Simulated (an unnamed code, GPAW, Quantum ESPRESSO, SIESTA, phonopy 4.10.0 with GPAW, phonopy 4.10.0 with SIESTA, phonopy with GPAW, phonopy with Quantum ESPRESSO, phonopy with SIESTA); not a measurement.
# Be2C (Fm-3m): bases and programs for finite displacements, part 2 of 3

How far do programs and bases agree on the phonons of Be2C (Fm-3m)?

Quantum ESPRESSO 7.5; DFT PBE, scalar-relativistic, plane waves, SSSP efficiency pseudopotentials (first level; the others are named where they enter).

So far, highest frequency (cm⁻¹): step 5 (force constants by phonopy, Quantum ESPRESSO PBE (own cell)) 956.

The database entry behind the starting cell differs from later determinations by our own check (0.1 to 0.3 % short, probably kX units), so it need not match the best structure at ambient conditions.

### 7. Forces on displaced supercells, GPAW PBE (own cell)

Level of this step: DFT PBE, scalar-relativistic, plane waves, GPAW PAW setups (GPAW).

Contents of forces.py:

```python
import os
import numpy as np
from ase.io import read, write
from gpaw import GPAW, PW, FermiDirac
from glob import glob
from ase.parallel import parprint, world

def calculator(label):
    return GPAW(mode=PW(650), xc='PBE', kpts={'size': (5, 5, 5), 'gamma': True}, occupations=FermiDirac(0.01),
                convergence={'forces': 1e-4, 'density': 1e-7}, maxiter=200, txt=label + '.txt')

forces = []
for name in sorted(glob('POSCAR-*')):
    atoms = read(name, format='vasp')
    atoms.calc = calculator(name.replace('POSCAR', 'disp'))
    forces.append(atoms.get_forces())
    parprint(name, 'energy', round(atoms.get_potential_energy(), 6), 'eV  largest force', round(float(abs(forces[-1]).max()), 5), 'eV/A', flush=True)
if world.rank == 0:
    np.save('forces.npy', np.array(forces))
```

Contents of POSCAR:

```
Be C 
 1.0000000000000000
    -2.1737254999999998    0.0000000000000000    2.1737254999999998
     0.0000000000000000    2.1737255000000002    2.1737254999999998
    -2.1737254999999998    2.1737254999999998    0.0000000000000000
 Be  C  
   2   1
Direct
  0.7500000000000001  0.7500000000000002  0.7499999999999999
  0.2500000000000001  0.2500000000000000  0.2499999999999999
 -0.0000000000000000  0.0000000000000000 -0.0000000000000000
```

Contents of displace.py:

```python
import phonopy
from phonopy.interface.calculator import read_crystal_structure, write_supercells_with_displacements

cell, info = read_crystal_structure('POSCAR', interface_mode='vasp')
ph = phonopy.Phonopy(cell, supercell_matrix=[2, 2, 2], primitive_matrix='P')
ph.generate_displacements(distance=0.01)
write_supercells_with_displacements('vasp', ph.supercell, ph.supercells_with_displacements)
ph.save('phonopy_disp.yaml')
print(len(ph.supercells_with_displacements), 'displaced supercells of', len(ph.supercell), 'atoms')
```

Command:

```bash
$ python displace.py
$ mpirun -n 4 gpaw python forces.py
```

Log:

```text
POSCAR-001 energy -138.047615 eV  largest force 0.09045 eV/A
POSCAR-002 energy -138.04737 eV  largest force 0.12507 eV/A
```

Numbers from this step:

| Property | Result |
| --- | --- |
| net force left over, by displaced cell | 0, 5.00e-5 eV/Å |

The largest force components lie between 0.090 and 0.13 eV/Å. The forces are taken at 650 eV, well under the cutoff of the relaxation, so they carry a larger basis error.

### 8. Force constants by phonopy, GPAW PBE (own cell)

Contents of phonons.py:

```python
import numpy as np
import phonopy

ph = phonopy.load('phonopy_disp.yaml', produce_fc=False, is_nac=False)
f = np.load('forces.npy')
ph.forces = f - f.mean(axis=1, keepdims=True)
ph.produce_force_constants()
ph.symmetrize_force_constants()
ph.run_mesh([2, 2, 2], is_gamma_center=True)
for q, w, x in zip(ph.mesh.qpoints, ph.mesh.weights, ph.mesh.frequencies):
    print('q', np.round(q, 4), 'weight', w, 'THz', np.round(x, 3))
ph.run_mesh([15, 15, 15], is_gamma_center=True)
ph.run_thermal_properties(temperatures=[100, 300], cutoff_frequency=0.05)
for t, F, S, C in zip(*ph.thermal_properties.thermal_properties):
    print(f'T {t:.0f} K  F {F:.3f} kJ/mol  S {S:.3f} J/K/mol  Cv {C:.3f} J/K/mol')
```

Command:

```bash
$ python phonons.py
```

Log:

```text
q [0. 0. 0.] weight 1 THz [-0.     0.     0.    18.924 18.924 18.924 20.786 20.786 20.786]
q [-0.5  0.   0. ] weight 4 THz [12.437 12.437 17.944 17.944 18.613 19.82  19.82  23.503 23.811]
q [-0.5 -0.5  0. ] weight 3 THz [11.881 11.881 12.382 17.953 17.953 21.67  21.67  23.007 28.594]
T 100 K  F 32.572 kJ/mol  S 0.886 J/K/mol  Cv 3.247 J/K/mol
T 300 K  F 30.784 kJ/mol  S 20.320 J/K/mol  Cv 39.206 J/K/mol
```

Numbers from this step:

- highest optical zone-centre mode (no LO-TO term): 693.4 cm⁻¹
- lowest optical zone-centre mode: 631.2 cm⁻¹
- lowest mode on the q mesh (acoustic ones at the zone centre apart): 396.3 cm⁻¹

No LO-TO term; unit eigenvectors of the mass-weighted matrix. The modes at Γ (shares of kinetic energy by element, %):

```
mode  frequency (cm⁻¹)  symmetry  Be %  C %
   1               0.0       T1u    60   40
   2               0.0       T1u    60   40
   3               0.0       T1u    60   40
   4             631.2       T1u    40   60
   5             631.2       T1u    40   60
   6             631.2       T1u    40   60
   7             693.4       T2g   100    0
   8             693.4       T2g   100    0
   9             693.4       T2g   100    0
```

Frequencies (cm⁻¹) at each irreducible wavevector; negative means imaginary. Frequencies by wavevector:

```
q (fractions)  star  mode 1  mode 2  mode 3  mode 4  mode 5  mode 6  mode 7  mode 8  mode 9
        0 0 0     1       0       0       0   631.2   631.2   631.2   693.4   693.4   693.4
     -0.5 0 0     4   414.8   414.8   598.6   598.6   620.9   661.1   661.1     784   794.2
  -0.5 -0.5 0     3   396.3   396.3     413   598.8   598.8   722.9   722.9   767.4   953.8
```

Phonopy, no LO-TO term. The phonon branches at the labelled points (cm⁻¹):

```
    point  branch 1  branch 2  branch 3  branch 4  branch 5  branch 6  branch 7  branch 8  branch 9
        Γ         0         0         0       631       631       631       693       693       693
  halfway       278       278       568       575       614       614       718       718       795
        X       396       396       413       599       599       723       723       767       954
  halfway       398       404       438       590       621       722       727       758       939
        U       399       427       500       563       670       717       733       733       899
jump to K       399       427       500       563       670       717       733       733       899
  halfway       296       367       551       586       615       670       696       701       774
        Γ         0         0         0       631       631       631       693       693       693
  halfway       288       288       462       630       630       666       666       683       758
        L       415       415       599       599       621       661       661       784       794
  halfway       418       454       506       582       643       679       746       771       820
        W       372       446       568       568       611       705       705       830       860
  halfway       380       434       456       606       613       699       749       758       924
        X       396       396       413       599       599       723       723       767       954
```

The phonon branches as a text plot (rows in cm⁻¹):

```
    934 |          ******                                     ***
    894 |        **      *                                  **
    854 |       *         ***                          *****
    815 |      *             **                **  **********
    775 |           ****       **           ***  ******      * **
    735 |     ****************** **       **   **    ****   *****
    695 |******  *        ***************** ***    ************
    656 | ****          **    * *****   ***************
    616 |***************      *********************    **********
    576 |      *       ***  **  *             **  **********
    537 |       *         *** ***                   *  *** *
    497 |     *  *       *   *   *           *       **     *
    457 |         **    * *** *             *        **********
    417 |    *      ******     *  *        *    *******      ****
    378 |         *****   ***** *              *       **********
    338 |        *             *          *  **
    298 |   *   *               ** *        *
    258 |     **                 **      * *
    219 |  *                      ***     *
    179 |    *                     *    *
    139 |   *                       *    *
     99 | **                        *** *
     60 | *                          **
     20 |*                             *
         Γ           X  U|K            Γ         L        W     X
```

The phonon density of states has structure finer than the step of the table below, so its rows give means over 25 cm⁻¹, whole bins alone (the curve runs from -10 to 991 cm⁻¹). Peaks (cm⁻¹: height): Be 386.5: 0.0166, 449.4: 0.0141, 619.3: 0.0137, 694.8: 0.0222, 801.8: 0.0105; C 405.3: 0.00326, 619.3: 0.0155, 688.5: 0.0163.

Phonopy on the run's constants, 21x21x21 mesh, Gaussian sigma 7.1 cm-1. The phonon density of states by wavenumber; means over each step; values in 1/cm⁻¹/cell:

```
wavenumber (cm⁻¹)       Be        C
               25   5.4e-7        0
               50   4.7e-5   3.2e-5
               75   5.6e-5   3.7e-5
              100   1.8e-4   1.2e-4
              125   2.0e-4   1.3e-4
              150   3.7e-4   2.3e-4
              175   4.4e-4   2.7e-4
              200   7.8e-4   4.8e-4
              225   7.6e-4   4.3e-4
              250  0.00139   7.9e-4
              275  0.00161   8.2e-4
              300  0.00223  0.00109
              325  0.00331  0.00145
              350  0.00476  0.00163
              375   0.0120  0.00222
              400   0.0138  0.00277
              425   0.0104  0.00294
              450   0.0128  0.00238
              475  0.00740  0.00143
              500  0.00713  0.00172
              525  0.00805  0.00236
              550  0.00721  0.00246
              575  0.00954  0.00532
              600   0.0125   0.0120
              625   0.0126   0.0138
              650  0.00903  0.00880
              675   0.0133   0.0113
              700   0.0211   0.0141
              725   0.0166   0.0133
              750   0.0111  0.00834
              775  0.00746  0.00323
              800  0.00915  0.00224
              825  0.00709   9.9e-4
              850  0.00559   4.0e-4
              875  0.00423   1.9e-4
              900  0.00301   8.9e-5
              925  0.00198   3.4e-5
              950   6.8e-4   2.9e-6
              975   1.4e-5        0
```

The highest mode goes from 955.8 cm⁻¹ in the first level to 953.8 cm⁻¹, in a cell 1.0 % larger.

### 9. Side by side: Quantum ESPRESSO PBE SSSP efficiency 60 (own cell) and GPAW PBE 650 (own cell)

Modes are matched by rank at each shared wavevector, so modes of unlike symmetry can be paired where their order differs.

Worked out from the results:

* root-mean-square difference: 3.83 cm⁻¹
* largest difference: 5.69 cm⁻¹
* root-mean-square difference on the path: 3.6 cm⁻¹
* largest difference on the path: 6.1 cm⁻¹

The 12 of 24 modes that differ most. Frequencies side by side:

```
q (reciprocal lattice)  mode  Quantum ESPRESSO PBE SSSP efficiency 60 (own cell) (cm⁻¹)  GPAW PBE 650 (own cell) (cm⁻¹)
                 0 0 0     4                                                      636.1                           631.2
                 0 0 0     5                                                      636.1                           631.2
                 0 0 0     6                                                      636.1                           631.2
                 0 0 0     7                                                      696.6                           693.4
                 0 0 0     8                                                      696.6                           693.4
              -0.5 0 0     1                                                      419.3                           414.8
              -0.5 0 0     2                                                      419.3                           414.8
              -0.5 0 0     8                                                      789.3                             784
              -0.5 0 0     9                                                      799.7                           794.2
           -0.5 -0.5 0     4                                                      604.5                           598.8
           -0.5 -0.5 0     5                                                      604.5                           598.8
           -0.5 -0.5 0     8                                                      771.2                           767.4
```

Lines: Quantum ESPRESSO PBE SSSP efficiency 60 (own cell). The phonon branches at the labelled points (cm⁻¹):

```
  point  branch 1  branch 2  branch 3  branch 4  branch 5  branch 6  branch 7  branch 8  branch 9
      Γ         0         0         0       636       636       636       697       697       697
halfway       280       280       570       578       619       619       721       721       799
      X       399       399       416       604       604       725       725       771       956
halfway       401       406       442       596       627       724       729       762       941
      U       402       430       504       568       676       719       735       736       901
      K       402       430       504       568       676       719       735       736       901
halfway       299       370       553       589       621       673       699       706       777
      Γ         0         0         0       636       636       636       697       697       697
halfway       290       290       463       634       634       670       670       688       762
      L       419       419       602       602       623       664       664       789       800
halfway       421       457       511       586       646       682       749       774       824
      W       375       449       573       573       616       708       708       832       863
halfway       382       437       459       611       619       700       752       761       926
      X       399       399       416       604       604       725       725       771       956
```

The same for GPAW PBE 650 (own cell):

```
point  branch 1  branch 2  branch 3  branch 4  branch 5  branch 6  branch 7  branch 8  branch 9
    Γ         0         0         0       631       631       631       693       693       693
    X       396       396       413       599       599       723       723       767       954
    U       399       427       500       563       670       717       733       733       899
    K       399       427       500       563       670       717       733       733       899
    Γ         0         0         0       631       631       631       693       693       693
    L       415       415       599       599       621       661       661       784       794
    W       372       446       568       568       611       705       705       830       860
    X       396       396       413       599       599       723       723       767       954
```

The first set of phonon branches as a text plot (rows in cm⁻¹):

```
    936 |          ******                                    ****
    896 |        **      *                                  *
    856 |       *         ***                          *****
    816 |      *             **                **************
    777 |     *     ****       **           *** *******      ****
    737 |    ******************* **       **  **     ****   *****
    697 |*****   *        ***************** **     ************
    657 | ****          **    * ******* ****************
    617 |***************      ***********   *******     *********
    577 |      *       ***  ** **             **  **********
    538 |       *         *** * *                   *  *** *
    498 |     *  *       *   *   *           *       **     *
    458 |         **   ** *** *             *       ***********
    418 |    *      ********   *  *        *    ********      ***
    378 |         ***       *** *             **        *********
    339 |        *             *          *  *
    299 |   *  **               ** *        *
    259 |     *                  **      * *
    219 |  *                      ***     *
    179 |    *                     *    *
    139 |   *                       *    *
    100 | **                        *** *
     60 | *                          **
     20 |*                             *
         Γ           X   K             Γ         L        W     X
```

Differences on the mesh leave out the acoustic modes at Γ and count each listed wavevector once.

The largest difference on the solved modes is 5.7 cm⁻¹, 0.60 % of the first level's highest frequency, between 605 and 599 cm⁻¹ as paired by rank.

### 10. Displaced cells, SIESTA PBE SZP

Strictly confined atomic orbitals (SZP) keep the basis small; forces then carry an error of the basis and a ripple from the real-space grid.

This step: DFT PBE, numerical atomic orbitals (SZP), PseudoDojo norm-conserving pseudopotentials converted to PSML (SIESTA 5.4.2).

Contents of forces.py:

```python
import os
import numpy as np
from ase.io import read, write
from ase.units import Rydberg
from ase.calculators.siesta import Siesta
from ase.calculators.siesta.parameters import Species
from glob import glob

def calculator(label):
    return Siesta(label='siesta', directory=label, command='mpirun -n 4 siesta < PREFIX.fdf > PREFIX.out', xc='PBE', basis_set='SZP',
                  energy_shift=0.002 * Rydberg, mesh_cutoff=800 * Rydberg, spin='non-polarized', pseudo_path=os.path.abspath('pseudo'), symlink_pseudos=True,
                  species=[Species(symbol=e, basis_set='SZP', pseudopotential=e + '.psml') for e in ['Be', 'C']],
                  fdf_arguments={'kgrid.MonkhorstPack': ['5 0 0 0.0', '0 5 0 0.0', '0 0 5 0.0'], 'SCF.DM.Tolerance': 1e-6, 'MaxSCFIterations': 200, 'SCF.MustConverge': True,
                                 'ElectronicTemperature': '0.01 eV', 'SCF.Mixer.Weight': 0.2, 'SCF.Mixer.History': 8, 'Diag.ParallelOverK': True, 'PAO.Polarization.NonPerturbative': True,
                                 'Grid.CellSampling': ['0.5 0.5 0.0', '0.5 0.0 0.5', '0.0 0.5 0.5']})

forces = []
for name in sorted(glob('POSCAR-*')):
    atoms = read(name, format='vasp')
    atoms.calc = calculator(name.replace('POSCAR', 'disp'))
    forces.append(atoms.get_forces())
    print(name, 'energy', round(atoms.get_potential_energy(), 6), 'eV  largest force', round(float(abs(forces[-1]).max()), 5), 'eV/A', flush=True)
np.save('forces.npy', np.array(forces))
```

Contents of POSCAR:

```
Be C 
 1.0000000000000000
    -2.1663655000000004    0.0000000000000000    2.1663655000000004
     0.0000000000000000    2.1663655000000008    2.1663655000000008
    -2.1663655000000004    2.1663655000000008    0.0000000000000000
 Be  C  
   2   1
Direct
  0.7499999999999999  0.7499999999999998  0.7500000000000001
  0.2500000000000000  0.2500000000000000  0.2500000000000000
 -0.0000000000000000  0.0000000000000000 -0.0000000000000000
```

displace.py is that of step 7.

Command:

```bash
$ python displace.py
$ python forces.py
```

Log:

```text
POSCAR-001 energy -7383.625081 eV  largest force 0.0564 eV/A
POSCAR-002 energy -7383.625208 eV  largest force 0.04014 eV/A
```

Numbers from this step:

```yaml
net_force_left_over_by_displaced_cell: 3.80e-4, 8.00e-5 eV/Å
```

The largest force components lie between 0.040 and 0.056 eV/Å.

### 11. Force constants by phonopy, SIESTA PBE SZP

phonons.py is that of step 8.

Command:

```bash
$ python phonons.py
```

Log:

```text
q [0. 0. 0.] weight 1 THz [-6.875 -6.875 -6.875 -0.    -0.     0.    17.056 17.056 17.056]
q [-0.5  0.   0. ] weight 4 THz [-1.342 -1.342 11.734 12.675 12.675 14.333 14.333 19.858 21.004]
q [-0.5 -0.5  0. ] weight 3 THz [-4.383 -4.121 -4.121  7.543  7.543 16.796 19.818 19.818 27.27 ]
T 100 K  F 20.161 kJ/mol  S 9.313 J/K/mol  Cv 15.194 J/K/mol
T 300 K  F 15.010 kJ/mol  S 42.058 J/K/mol  Cv 46.033 J/K/mol
```

Numbers from this step:

| Quantity | Value |
| --- | --- |
| share of modes beyond 3i cm⁻¹ on the dense interpolated mesh | 0.1133 |
| lowest frequency on the path | -229.3 cm⁻¹ |
| highest optical zone-centre mode (no LO-TO term) | 568.9 cm⁻¹ |
| lowest optical zone-centre mode | -229.3 cm⁻¹ |
| lowest mode on the q mesh (acoustic ones at the zone centre apart) | -229.3 cm⁻¹ |

No LO-TO term; unit eigenvectors of the mass-weighted matrix. Modes at Γ, with each element's share of the kinetic energy (negative means imaginary):

```
mode  frequency (cm⁻¹)  symmetry  Be %  C %
   1            -229.3       T1u    40   60
   2            -229.3       T1u    40   60
   3            -229.3       T1u    40   60
   4               0.0       T1u    60   40
   5               0.0       T1u    60   40
   6               0.0       T1u    60   40
   7             568.9       T2g   100    0
   8             568.9       T2g   100    0
   9             568.9       T2g   100    0
```

Displacements in mode 1 (-229.3 cm⁻¹), the largest set to 1:
```
Be1 -0.67  0.50  0.35
Be2 -0.67  0.50  0.35
C3   1.00 -0.76 -0.52
```

Displacements in mode 9 (568.9 cm⁻¹), the largest set to 1:
```
Be1 -1.00  0.00  0.00
Be2  1.00  0.00  0.00
C3   0.00  0.00  0.00
```

Frequencies (cm⁻¹) at each irreducible wavevector; negative means imaginary. Frequencies by wavevector:

```
q (fractions)  star  mode 1  mode 2  mode 3  mode 4  mode 5  mode 6  mode 7  mode 8  mode 9
        0 0 0     1  -229.3  -229.3  -229.3       0       0       0   568.9   568.9   568.9
     -0.5 0 0     4  -44.75  -44.75   391.4   422.8   422.8   478.1   478.1   662.4   700.6
  -0.5 -0.5 0     3  -146.2  -137.4  -137.4   251.6   251.6   560.2     661     661   909.6
```

The thermal lines of the log leave the imaginary modes out and are not taken as results.

The highest mode goes from 956 cm⁻¹ in the first level to 910 cm⁻¹ in the same cell. An imaginary mode of 229i cm⁻¹ appears.

(Part 2 of 3 ends here.)

[Host names and launcher messages were left out of these logs when they were recorded.]

[Logs are printed without paths, hosts, clocks, repeated set-up lines and the standing remarks that a program may print on its own settings, such as how far it seeks lower states.]

[Hosts, paths, dates, database ids (printed as entryN), source tags and the programs' standing remarks are cut or masked in the printed files.]
